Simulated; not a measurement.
# KZnF3 (Pm-3m): V_Zn, q = 0, part 2 of 2

Aim: the structure, spin and electronic states of V_Zn in KZnF3 (Pm-3m) with charge 0. The model is a cell of 40 host atoms with 1 Zn taken out.

Plane-wave PAW DFT, PBEsol; relaxation and single points of a defect supercell.

So far: Starting point; Geometry, PBEsol.

### Step 3. Single point

Level of this step: plane-wave PAW DFT, PBEsol; single point of a neutral defect supercell on the structure relaxed with PBEsol.

This run also reports how far each state near the gap is spread.

File q0.point/input.yaml:

```yaml
crystal:
  checkpoint: "../q0.relax_smeared.run"
  host: checkpoint
basis:
  ecutwfc: 420
  xc_grid: 2
hamiltonian:
  xc: pbesol
kpoints:
  mp_grid: { grid: [1, 1, 1], shift: [0.25, 0.25, 0.25] }
scf:
  occupations: { method: fermi_dirac, width: 0.01 }
  max_iter: 100
output:
  forces: true
  eigenvalues: true
  charged_corrections:
    epsilon: 2.43
    static_epsilon: 9.94
    defect_position: [0.75, 0.25, 0.25]
  eigenstates: { localisation: true }
  populations: true
  band_densities: [{ bands: [v1, v1] }, { bands: [c1, c1] }]
  write_density: true
  write_potential: true
  volumetric_format: npy
checkpoint:
  read: "../q0.relax_smeared.run"
  write: "../q0.point.run"
  compress: false
  write_wavefunctions: false
  write_every: 100000
```

Run with:

```bash
dft run input.yaml --threads 4 --pin off --max-ram 6594MiB --backend cpu --events-out ev --progress --plain --runs-dir out
```

Numbers of over 12 decimals in the logs are rounded to 6 here.

The program printed:

```text
[...]
crystal.checkpoint: the structure is that of <dir>, a `relax` run, at its step 5: its result, under pbesol at a charge of 0 e; 39 atoms read, 0 with a starting moment; crystal.structure_sha256 for this input is
[...]
Crystal: 39 atoms, lattice volume = 532.195 Å³
Basis set: ecut = 420 eV, 10395 PW (Γ), exchange–correlation on 120×120×120 points (8 copies of the dense FFT grid, shifted against one another)
Bands: 201, of which v1, the nominal top of the filled ones, is band 162 counted from 1 (161 counted from 0)
Symmetry: 1 space group operations
[...]
k-points: 1
[...]
Stability of the state it starts from, as read at its close in the unpolarized treatment: not read negative (Ritz values of 1 − χ₀K, real part plus size of imaginary part, from 0.94 to 1.1, by its mixing steps under no symmetry)
[...]
SCF iter   1: F=—  HF=-54333.623260 eV  |F-HF|=—  |Δ(HF+E_count)|=         —  Δρ=3.72e-6  dr2=6.18e-8  ethr=6.03e-11  ⟨swp⟩=3.0  Hψ=499  notcnv=0
[...]
SCF iter   2: F=-54333.623260 eV  HF=-54333.623260 eV  |F-HF|=4.30e-8  |Δ(HF+E_count)|=   3.16e-9  Δρ=3.21e-6  dr2=4.71e-8  ethr=1.91e-11  ⟨swp⟩=6.0  Hψ=962  notcnv=0
SCF 1 converged in 2 iterations: F = -54333.623260 eV  dr2 = 4.71e-8
[...]
SCF converged after 2 iterations
Free energy (F): -54333.623260 eV
[...]
Internal energy: -54333.595534 eV  (E = F + TS)
E sigma→0 (E₀):  -54333.609397 eV
Entropy (-TS):   -0.027726 eV (-0.711 meV/atom)
Fermi energy:    3.147478 eV
[...]
--- Forces (eV/Å), atoms counted from 1 ---
  atom   1  K      0.00280968    -0.00285643    -0.00173591
  atom   2  Zn     0.00084610    -0.00043940    -0.00229867
  atom   3  F     -0.00146724     0.01072215     0.00718182
  [... 2 atoms left out ...]
  atom   6  K      0.00198001    -0.00458917     0.00026682
  [... 4 atoms left out ...]
  atom  11  K      0.00424250     0.00356403    -0.00235516
  [... 10 atoms left out ...]
  atom  22  F      0.00141060    -0.00940095    -0.00814433
  atom  23  F     -0.00858259     0.00378562    -0.01241809
  atom  24  F     -0.00940320    -0.01331357     0.00315162
  atom  25  K     -0.00313634    -0.00485344     0.00171316
  [... 3 atoms left out ...]
  atom  29  F      0.00428016     0.01030421    -0.00221714
  [... 3 atoms left out ...]
  atom  33  F      0.00854105    -0.00242023     0.01251685
  [... 6 atoms left out ...]
  max |Σ_I F_I| component: 2.30e-6 eV/Å
--- Band table (eV) ---
[...]
--- Löwdin populations: 39 sites ---
  site symbol       q [e]
     0      K      8.1911
     1     Zn     10.3445
     2      F      7.6372
  [... 2 atoms left out ...]
     5      K      8.1911
  [... 4 atoms left out ...]
    10      K      8.1911
  [... 10 atoms left out ...]
    21      F      7.6372
    22      F      7.6371
    23      F      7.6373
    24      K      8.1911
  [... 3 atoms left out ...]
    28      F      7.6373
  [... 3 atoms left out ...]
    32      F      7.6372
  [... 6 atoms left out ...]
  spilling = 0.004623 (of n_electrons = 324.000000)
--- Band densities, each state counted as filled ---
  window                                       electrons  max residual (eV)  cut levels
  bands: [v1, v1]                               2.000000             6.4e-9           1
  bands: [c1, c1]                               2.000000             6.4e-9           1
```

Elapsed: 5 s, on 4 threads of Arm Neoverse V1, shared host; peak memory 0.86 GiB; 18 s of CPU time.

States next to the filling edge at the first k-point, on the run's own zero (eigenstates.tsv). The participation number counts the atoms that a state is spread over, of 39; bands count from 0.

```
spin  band  energy (eV)  occupation  participation  largest share on  share
both   157        2.692        2.00           19.1               Zn2   0.09
both   158        2.854        2.00           18.2               Zn7   0.08
both   159        2.981        2.00           15.2              Zn17   0.14
both   160        2.981        2.00           15.2              Zn17   0.14
both   161        3.147        1.00           21.4              Zn31   0.09
both   162        3.147        1.00           21.4               Zn2   0.10
both   163        8.589        0.00           28.7              Zn17   0.08
both   164       10.047        0.00           23.5              Zn36   0.12
both   165       10.047        0.00           23.5              Zn12   0.12
both   166       10.422        0.00           17.6              Zn17   0.18
both   167       11.182        0.00           23.1               Zn2   0.10
```

Valence electrons by atom (Löwdin), nearest atoms first, with the excess over far atoms of the same element, which can also hold differences between inequivalent host sites (the log counts sites from 0):

```
atom  distance from the centre (Å)  electrons  excess
  F3                          2.20      7.637  -0.059
 F24                          2.20      7.637  -0.059
 F33                          2.21      7.637  -0.059
 F23                          2.21      7.637  -0.059
 F29                          2.21      7.637  -0.059
 F22                          2.21      7.637  -0.059
 K11                          3.36      8.191       -
  K1                          3.36      8.191       -
```

Electrostatic potential energy in the ac plane at fractional y = 0.250, through the centre, with atoms of Zn and F within 0.45 Å of it. With pseudopotentials it is smooth inside the atoms' cores, unlike the true potential.

Ten even steps from '0' (-40 eV) to '9' (12 eV), each cell a mean:
```
99994004999999971017999
99998558999999984248999
99998778999999987678999
78986446898789874347898
13873113683127841014872
01762002571005741003750
14873113684127852015872
78986446898789875457898
99998888999999988678999
99998447999999984138999
99994004999999971017999
99994003999999982028999
99997337999999997579999
99999888999999999999999
99987667899999999999999
34774224784369999999996
00462002650028999999983
00562002650028999999983
45874224785479999999997
99987667899999999999999
99998778999999999999999
99997236999999997579999
99994003999999972028999
```
Columns run along a (8.1 Å; values clipped at the 3rd and 97th percentile), rows up along c (8.1 Å). Atoms in or near the plane, at fractional coordinates: Zn at (0.25, 0.25), F at (0.02, 0.25), F at (0.25, 0.00), Zn at (0.25, 0.75), F at (0.00, 0.75), F at (0.25, 0.50), F at (0.48, 0.25), F at (0.75, 0.98), Zn at (0.75, 0.75), F at (0.50, 0.75), F at (0.75, 0.52).

Valence density in the ac plane at fractional y = 0.250, through the centre, with atoms of Zn and F within 0.45 Å of it. It is the smooth field of the valence electrons, not physical close to the nuclei.

Ten steps, logarithmic in the rise over the least value, from '_' (0 e/Å³) to '@' (33 e/Å³), each cell a mean:
```
______..==****==..__________..--**##**--..____
______..::====::..____________::==++==::______
..______..::::..______..______..::--::..______
--::......----::....::--::..__..::--::..__..::
**++::..==####==..::++**++--..::**##**::..--++
##**--::++@@@@++::::**##**==..--##@@##--..--**
**==::..--####==..::==**++--..::++##++::..--++
--::......----::....::--::..__..::--::..__..::
________..::::..______________..::--::..______
______..::====::..____________::==++==::______
______..==####==..____________--**##**--..____
______..==####++..____________::++##++::______
______..--++++--..____________..--==--..______
________..::::..__________________..__________
::....__..::::..__........__________________..
++==::..--++++--..::==++--..______________..--
##**==::==%%%%++::==**##++::______________::++
##**==::==%%%%++::==**##++::______________::++
====::..::====::..::====--..______________..--
......__..::::..__........__________________..
________..::::..________________......________
______..--++++--..____________..--==--..______
______..==####++..____________--++##++::______
```
Columns run along a (8.1 Å), rows up along c (8.1 Å). Atoms in or near the plane, at fractional coordinates: Zn at (0.25, 0.25), F at (0.02, 0.25), F at (0.25, 0.00), Zn at (0.25, 0.75), F at (0.00, 0.75), F at (0.25, 0.50), F at (0.48, 0.25), F at (0.75, 0.98), Zn at (0.75, 0.75), F at (0.50, 0.75), F at (0.75, 0.52).

### Step 4. Results

```json
{
  "charge": "0",
  "total moment": "none, the run has no spin polarisation",
  "energy over the lowest state of this charge, uncorrected": "0.12 eV",
  "energy gained in the first finished relaxation of this state as set up": "1.40 eV, from the randomly displaced start",
  "largest displacement from the ideal sites": "0.18 Å",
  "atoms nearest to the centre": "F 2.20, F 2.20, F 2.21, F 2.21, F 2.21, F 2.21 Å",
  "states at the filling edge": "filled in part"
}
```

**Reading.** At charge 0 the cell relaxes by 1.40 eV from its start (a figure that depends in part on that start) in its first finished relaxation; after the last one (PBEsol) atoms stand up to 0.18 Å from the ideal sites. Another run of this charge, with another spin or start, lies 0.12 eV lower under PBEsol at one point at (¼, ¼, ¼), a margin that sampling or further relaxation can turn. The energy fell by 1.400 eV from the randomly displaced start; against the sites as typed, F24 ends farthest off, by 0.18 Å, once the mean shift is taken out. Under PBEsol at one point at (¼, ¼, ¼), some levels at the filling edge are filled in part, under a smearing of 0.01 eV. Fixed occupations did not converge here, and a width of 0.01 eV did. Keep in mind: one k-point off the zone centre stands for the whole zone; the images are only 8.1 Å apart; PBEsol makes the gap too small and tends to spread out bound carriers.

[Logs are printed without paths, hosts, clocks, repeated set-up lines and the standing remarks that a program may print on its own settings, such as how far it seeks lower states.]

[Hosts, paths, dates, database ids (printed as entryN), source tags and the programs' standing remarks are cut or masked in the printed files.]

[A defect's name tells the site on which it was built; relaxed atoms can leave that site.]

[For some hosts the program warned that the k-mesh of the response run may be too coarse for force constants and the static dielectric constant; such warnings are not shown here.]
